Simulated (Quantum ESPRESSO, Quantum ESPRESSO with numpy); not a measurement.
# Band extrema and thermoelectric coefficients of SrO, part 2 of 2

Wanted: the gap, valleys, effective masses and constant-relaxation-time transport of SrO.

Quantum ESPRESSO 7.5; DFT LDA, scalar-relativistic, plane waves, PseudoDojo norm-conserving pseudopotentials.

So far. Step 6 (Bands along a path): On this path the gap is direct, 2.65 eV, with the valence top at Γ and the conduction bottom at Γ. Step 7 (Curvature at the band edges): The refined gap is 2.654 eV, within a few meV of the value on the ground-state mesh.

### Step 8. Transport from the interpolated bands (continued)

Rigid bands, constant relaxation time; rows that the mesh does not resolve are left out; y agrees with x. Transport, by row, the first 40 of 48 rows:

```csv
T (K),"doping (cm^-3, + holes)",mu - E_VBM (eV),S x (uV/K),S z (uV/K),sigma/tau x (1/(Ω m s)),sigma/tau z (1/(Ω m s)),kappa_e/tau x (W/(m K s)),kappa_e/tau z (W/(m K s)),S² sigma/tau x (W/(m K² s)),S² sigma/tau z (W/(m K² s)),"R_H, B along z (cm³/C)",Lorenz number (1e-8 V²/K²),conductivity mass (m_e),minority/majority carriers,mean S with tau ~ 1/DOS (uV/K)
300,-1.00e21,3.422,-13.6,-13.6,5.92e19,3.76e19,4.33e14,2.74e14,1.10e10,6.95e9,-0.00625,2.43,0.541,3.00e-59,-4
300,-3.00e20,3.03,-29.3,-27.2,2.07e19,1.32e19,1.49e14,9.56e13,1.77e10,9.76e9,-0.0208,2.41,0.465,3.80e-52,-14.2
300,-1.00e20,2.841,-56.6,-53.5,7.36e18,5.11e18,5.11e13,3.50e13,2.36e10,1.46e10,-0.0625,2.31,0.427,1.70e-48,-33.9
300,-3.00e19,2.734,-113.4,-111.9,2.28e18,1.63e18,1.44e13,1.02e13,2.92e10,2.04e10,-0.208,2.1,0.41,3.70e-46,-81.9
300,-1.00e19,2.679,-188.3,-187.5,7.67e17,5.52e17,4.52e12,3.21e12,2.72e10,1.94e10,-0.624,1.96,0.405,9.00e-45,-149.3
300,-3.00e18,2.639,-284,-283.3,2.31e17,1.66e17,1.31e12,9.32e11,1.87e10,1.34e10,-2.08,1.88,0.403,1.40e-43,-240.2
300,-1.00e18,2.608,-376.2,-375.6,7.72e16,5.56e16,4.32e11,3.07e11,1.09e10,7.84e9,-6.24,1.86,0.403,1.40e-42,-330.7
300,-1.00e17,2.547,-573.5,-573,7.72e15,5.56e15,4.30e10,3.06e10,2.54e9,1.83e9,-62.4,1.85,0.402,1.50e-40,-527.1
300,1.00e17,0.1766,867.7,816.6,9.25e14,5.86e15,6.08e9,3.61e10,6.96e8,3.91e9,75.9,2.09,1.1,1.50e-40,729.3
300,1.00e18,0.117,669.3,618.3,9.25e15,5.85e16,6.07e10,3.61e11,4.15e9,2.24e10,7.59,2.09,1.1,1.50e-42,531.1
300,3.00e18,0.0884,574.8,524,2.78e16,1.75e17,1.82e11,1.08e12,9.18e9,4.81e10,2.53,2.09,1.1,1.70e-43,436.9
300,1.00e19,0.0568,471.7,421.5,9.29e16,5.81e17,6.06e11,3.59e12,2.07e10,1.03e11,0.759,2.09,1.1,1.50e-44,334.7
300,3.00e19,0.0271,378.8,330.2,2.81e17,1.72e18,1.81e12,1.07e13,4.03e10,1.87e11,0.253,2.09,1.11,1.60e-45,244.5
300,1.00e20,-0.0084,279.8,236.8,9.59e17,5.46e18,6.01e12,3.45e13,7.51e10,3.06e11,0.0757,2.1,1.15,1.20e-46,155.1
300,3.00e20,-0.0472,194.2,164,2.98e18,1.48e19,1.82e13,9.75e13,1.12e11,4.00e11,0.025,2.15,1.22,8.90e-48,93.3
300,1.00e21,-0.106,113.5,104.4,9.92e18,4.18e19,6.27e13,3.01e14,1.28e11,4.56e11,0.00726,2.3,1.37,2.70e-49,46.4
600,-1.00e21,3.415,-29.5,-29.5,5.89e19,3.73e19,8.83e14,5.59e14,5.12e10,3.25e10,-0.00627,2.5,0.545,8.80e-30,-2.2
600,-3.00e20,3.024,-57.5,-54.4,2.05e19,1.31e19,2.84e14,1.84e14,6.78e10,3.88e10,-0.0208,2.31,0.468,5.80e-26,-30.4
600,-1.00e20,2.829,-106.4,-101,7.26e18,4.96e18,9.32e13,6.22e13,8.21e10,5.06e10,-0.0625,2.13,0.434,7.40e-24,-69.9
600,-3.00e19,2.707,-186,-181.7,2.23e18,1.57e18,2.64e13,1.79e13,7.73e10,5.19e10,-0.208,1.95,0.42,2.60e-22,-143.2
600,-1.00e19,2.632,-272.4,-268.7,7.51e17,5.32e17,8.56e12,5.80e12,5.57e10,3.84e10,-0.625,1.88,0.416,3.40e-21,-226.5
600,-3.00e18,2.563,-373.1,-369.6,2.26e17,1.60e17,2.54e12,1.72e12,3.15e10,2.19e10,-2.08,1.85,0.414,4.30e-20,-325.8
600,-1.00e18,2.504,-466.9,-463.5,7.54e16,5.35e16,8.42e11,5.72e11,1.64e10,1.15e10,-6.25,1.84,0.414,4.00e-19,-419.1
600,-1.00e17,2.385,-664.9,-661.5,7.54e15,5.35e15,8.40e10,5.71e10,3.34e9,2.34e9,-62.5,1.84,0.414,4.00e-17,-616.9
600,1.00e17,0.4328,977.8,965.2,8.54e14,4.14e15,1.02e10,5.84e10,8.17e8,3.86e9,74.6,2.24,1.45,4.00e-17,857.3
600,1.00e18,0.3137,779.4,766.8,8.54e15,4.14e16,1.02e11,5.84e11,5.19e9,2.43e10,7.46,2.24,1.45,4.00e-19,658.9
600,3.00e18,0.2569,684.8,672.2,2.56e16,1.24e17,3.05e11,1.75e12,1.20e10,5.61e10,2.49,2.24,1.45,4.50e-20,564.4
600,1.00e19,0.1944,581.2,568.8,8.54e16,4.13e17,1.02e12,5.83e12,2.88e10,1.34e11,0.746,2.24,1.45,4.00e-21,461
600,3.00e19,0.1371,486.9,475.1,2.56e17,1.23e18,3.04e12,1.74e13,6.07e10,2.79e11,0.249,2.25,1.45,4.40e-22,367.5
600,1.00e20,0.0731,384.5,374.5,8.50e17,4.06e18,1.01e13,5.75e13,1.26e11,5.69e11,0.0745,2.25,1.47,3.90e-23,267.4
600,3.00e20,0.0117,293.6,288.2,2.52e18,1.18e19,3.03e13,1.68e14,2.17e11,9.78e11,0.0248,2.26,1.51,3.90e-24,182.1
600,1.00e21,-0.0644,202,207,7.99e18,3.60e19,9.88e13,5.17e14,3.26e11,1.54e12,0.00732,2.29,1.63,2.70e-25,101.5
900,-1.00e21,3.398,-49.1,-50.1,5.82e19,3.69e19,1.37e15,8.81e14,1.41e11,9.28e10,-0.00629,2.62,0.551,1.10e-19,-1
900,-3.00e20,3.012,-84.1,-80.9,2.03e19,1.30e19,4.05e14,2.64e14,1.43e11,8.48e10,-0.0209,2.23,0.474,5.50e-17,-47.4
900,-1.00e20,2.808,-146.3,-140.3,7.13e18,4.79e18,1.31e14,8.66e13,1.53e11,9.43e10,-0.0626,2.03,0.444,2.30e-15,-101.8
900,-3.00e19,2.665,-235.1,-229.2,2.19e18,1.50e18,3.79e13,2.51e13,1.21e11,7.91e10,-0.209,1.91,0.431,4.80e-14,-186.5
900,-1.00e19,2.565,-325,-319.3,7.34e17,5.08e17,1.24e13,8.25e12,7.76e10,5.18e10,-0.625,1.86,0.428,5.20e-13,-274.7
900,-3.00e18,2.467,-427,-421.4,2.21e17,1.53e17,3.71e12,2.46e12,4.03e10,2.72e10,-2.08,1.85,0.426,6.20e-12,-376.1
900,-1.00e18,2.38,-521.2,-515.6,7.36e16,5.12e16,1.23e12,8.19e11,2.00e10,1.36e10,-6.25,1.84,0.426,5.70e-11,-470
900,-1.00e17,2.201,-719.4,-713.9,7.37e15,5.12e15,1.23e11,8.19e10,3.81e9,2.61e9,-62.5,1.84,0.426,5.80e-9,-668.1
```

Mean of the diagonal. Table of Seebeck coefficient by p-type doping:

```csv
p-type doping (cm^-3),300 K (μV/K),600 K (μV/K),900 K (μV/K)
1.0e17,851,974,1057
1.0e18,652,775,859
3.0e18,558,681,764
1.0e19,455,577,661
3.0e19,363,483,566
1.0e20,266,381,463
3.0e20,184,292,371
1.0e21,110,204,275
```

The density of states has structure finer than the step of the table below, so its rows give means over 0.1 eV, whole bins alone (the curve runs from -1.5 to 4.14 eV). Peaks (eV: height): -1.36: 8.52, -0.98: 18.7, -0.32: 17.8.

Table of density of states by energy, zero at the valence-band maximum; means over each step:

```csv
energy (eV),density of states (states/eV/cell)
-1.4,5.97
-1.3,5.61
-1.2,4.75
-1.1,6.51
-1.0,14.5
-0.9,10.1
-0.8,6.89
-0.7,6.48
-0.6,6.81
-0.5,8.55
-0.4,13.5
-0.3,11.7
-0.2,2.93
-0.1,1.16
0.0,0.136
0.1,0
0.2,0
0.3,0
0.4,0
0.5,0
0.6,0
0.7,0
0.8,0
0.9,0
1.0,0
1.1,0
1.2,0
1.3,0
1.4,0
1.5,0
1.6,0
1.7,0
1.8,0
1.9,0
2.0,0
2.1,0
2.2,0
2.3,0
2.4,0
2.5,0
2.6,4.5e-4
2.7,0.0264
2.8,0.0534
2.9,0.0738
3.0,0.0940
3.1,0.112
3.2,0.133
3.3,0.149
3.4,0.168
3.5,0.193
3.6,0.359
3.7,0.699
3.8,0.938
3.9,1.15
4.0,1.40
```

Settings: bands on 18×18×12 points, 1662 star functions (5 a point), sums on 105×105×72; no shift of the gap.

The thermal density-of-states mass of electrons, 0.40 mₑ, agrees with 0.39 mₑ from the curvature and the valley count.

### Step 9. Outcome

```
gap                                                      : 2.654 eV, direct
valence-band maximum                                     : Γ
conduction-band minimum                                  : Γ
electron masses (mₑ)                                     : 0.356, 0.356, 0.477
hole masses (mₑ)                                         : 0.315, 3.92, 3.92
Seebeck coefficient at 300 K, n-type 1e19 cm⁻³ (x, y, z) : -188, -188, -188 µV/K
Seebeck coefficient at 300 K, p-type 1e19 cm⁻³ (x, y, z) : 472, 472, 422 µV/K
```

What this shows: SrO has a direct gap of 2.65 eV at this level, from Γ to Γ, with conductivity masses of 0.39 mₑ (from the curvature) for electrons and 0.81 mₑ for holes. At 1e20 cm⁻³ and 300 K the power factor over τ is larger for holes, by a factor of 7.4; equal relaxation times are assumed, which favours heavy bands. Between 1e17 and 1e18 cm⁻³ the Seebeck coefficient of holes falls by 198 µV/K, the (k/e) ln 10 = 198 µV/K a decade of a non-degenerate gas. Semilocal functionals usually give gaps that are too small, and light masses that are too light along with them. Spin–orbit coupling is left out, which can shift and split bands of the heavier elements. The relaxation ended in space group P6_3/mmc.

Measured cost of this study's runs, whether or not they are used above (Quantum ESPRESSO's pw.x, LDA, SrO, 4 atoms, cutoff 84 Ry), all on 4 MPI ranks of Arm Neoverse V2, shared host:

| run | k-mesh | dense mesh | runs | wall time |
| --- | --- | --- | --- | --- |
| SCF | 6×6×4 | – | 1 | 13 s |
| cell relaxation | 6×6×6 | – | 1 | 2.4 min |
| SCF | 6×6×6 | – | 1 | 20 s |
| states at fixed density | 18×18×12 | 18×18×12 | 1 | 1.9 min |
| bands at fixed density | – | – | 2 | 32 to 88 s each |

Each time is that of one step. Some steps read the files of earlier runs, which need not all be listed here.

[Launcher and loader lines and one remark on files are left out of these logs.]

[Logs are printed without paths, hosts, clocks, repeated set-up lines and the standing remarks that a program may print on its own settings, such as how far it seeks lower states.]

[Hosts, paths, dates, database ids (printed as entryN), source tags and the programs' standing remarks are cut or masked in the printed files.]
